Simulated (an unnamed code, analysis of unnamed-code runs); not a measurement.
Entries from a set of simulations; values are calculated unless marked as measured.

## ΔSCF for V_F in KAuF4 (I4/mcm)

The cell holds 95 atoms: 16 K, 16 Au and 63 F. Cell: a = 14.201 Å, b = 14.201 Å, c = 14.201 Å, α = 129.6°, β = 129.6°, γ = 74.1°. It derives from KAuF4 (space group I4/mcm). Nearest the centre at fractional (0.521, 0.271, 0.411): Au51 at 1.87 Å, F6 at 2.46 Å, F56 at 2.56 Å, K61 at 2.81 Å, K13 at 2.82 Å, F67 at 3.13 Å, F95 at 3.14 Å, Au87 at 3.19 Å.

| Property | Result |
| --- | --- |
| method | plane-wave PAW DFT, PBEsol; Delta-SCF with one electron moved between two levels, relaxation of all atoms (and 4 further levels or steps) |
| program | unnamed code and analysis of the unnamed code runs 0.2.0 |
| settings of one run | cutoff 420 eV, 1×1×1 k-mesh, smearing width 0.01 eV, host energy dense -2954.07 eV/atom, host miss at planned k 0.000241633 eV/atom, planned k 1x1x1 Gamma-centred, transition between two localised levels, KS gap 1.3262 eV, participation (3.34669, 2.51323), PAW set soft 2, cell from the host's, relaxed in a run of its own |
| cost | 19 runs, 42 min in all on 4 threads of Arm Neoverse V1, shared host (the runs of this entry) |
| notes | The run is spin-polarised, with a total moment of 1.00 μB a cell (absolute 1.08). One k-point samples the zone, so gaps and level spacings can miss the band edges. The program’s warnings: band table not solved further and moment headroom below auto. One parabola misses the points of the lower curve by much, through anharmonicity or a point on another state, so phonon energy and S are rough. In this cell S is near 19.4, so a zero-phonon line would hold about e^(−S) = 3.7e-9 of the band: a broad band without a visible line. Limits: sampling at the zone centre alone can move energies of charged and open-shell states by tenths of an eV or more in cells of this size; PBEsol makes the gap too small and tends to spread out bound carriers; spin–orbit coupling, which can matter with heavy atoms, is left out. |
| zero-phonon energy (PBEsol) | 1.00 eV |
| vertical absorption | 1.25 eV |
| vertical emission | 0.72 eV |
| Stokes shift | 0.54 eV |
| ΔQ | 3.25 amu½ Å |
| Huang–Rhys factor on the line (ground state) | 19.4 |
| phonon energy of the effective mode | 14 meV |
| radiative lifetime | 7272 ns |

V_F at charge 0 has its zero-phonon energy at 1.00 eV under PBEsol, with vertical energies of 1.25 eV up and 0.72 eV down. From the lower to the upper state's minimum the largest moves are 0.34 to 0.43 Å, by 2 F atoms, 2.8 to 4.0 Å from the defect's centre.

[Hosts, paths, dates, database ids (printed as entryN), source tags and the programs' standing remarks are cut or masked in the printed files.]
